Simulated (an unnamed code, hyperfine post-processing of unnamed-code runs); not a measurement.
Records of electronic-structure calculations.

```xyz
21
Lattice="-3.988 3.988 -3.988 3.988 3.988 3.988 3.988 3.988 -3.988" Properties=species:S:1:pos:R:3 pbc="T T T" subject="Where the muon stops in KTaO3" method="DFT, PBE, plane-wave PAW, PAW set soft_2, collinear spin, scalar-relativistic (and 1 further level or step)" program="unnamed code and hyperfine post-processing of the unnamed code runs 1" settings_of_one_run="cutoff 420 eV, 2×2×2 k-mesh, Fermi-Dirac occupations, smearing width 0.02 eV, isotopes Ta: 181, K: 39, O: 17, H: 1, quadrupole moments Ta: 3.17, K: 0.0603, O: -0.02558 barn, starting moments on H, summing to 0.8 μB" cost="1 run, 91 s in all on 2 threads of Arm Neoverse V2, shared host (the runs of this entry)" notes="The program’s warnings: filled band counts differ across k points, gradients without spin orbit and seeded moment not kept. Only a few starting points were tried, so a lower site may exist. The muon is held at rest: its zero-point motion, several tenths of an eV, can reorder sites and changes contact couplings. A charged cell sits in a uniform background, and the muon’s images lie only 6.9 Å apart, which can shift site energies by tenths of an eV." lowest_site_found_positive_muon="O 0.98, O 2.10 Å; Δ 0.109 μs⁻¹" lowest_site_found_neutral_cell="O 0.98, O 2.14 Å; no coupling read" muonium_site_2p14_ev_higher="O 2.05, O 2.05 Å; A_iso 4510 MHz"
Ta    0.003    0.043   -0.118
Ta    0.003    4.033   -4.033
Ta    0.003    4.033   -0.018
Ta    3.991    4.032    0.055
K     1.989    2.000    1.963
K     2.005    5.988   -2.025
K    -1.877    2.005   -2.025
K     1.882    2.006   -2.025
O     3.990    3.879   -2.025
O     0.003    4.013   -2.025
O     3.991    8.027   -2.025
O     3.990    4.019    1.963
O     0.001    2.003    0.015
O     0.002    6.027   -4.053
O     0.002    6.027    0.003
O     3.990    5.991   -0.077
O    -2.000    4.018   -4.033
O     2.004    4.017   -4.034
O     2.004    4.017   -0.017
O     1.989    8.006   -4.006
H     3.991    2.902   -2.025
```

[Logs are printed without paths, hosts, clocks, repeated set-up lines and the standing remarks that a program may print on its own settings, such as how far it seeks lower states.]

[Hosts, paths, dates, database ids (printed as entryN), source tags and the programs' standing remarks are cut or masked in the printed files.]
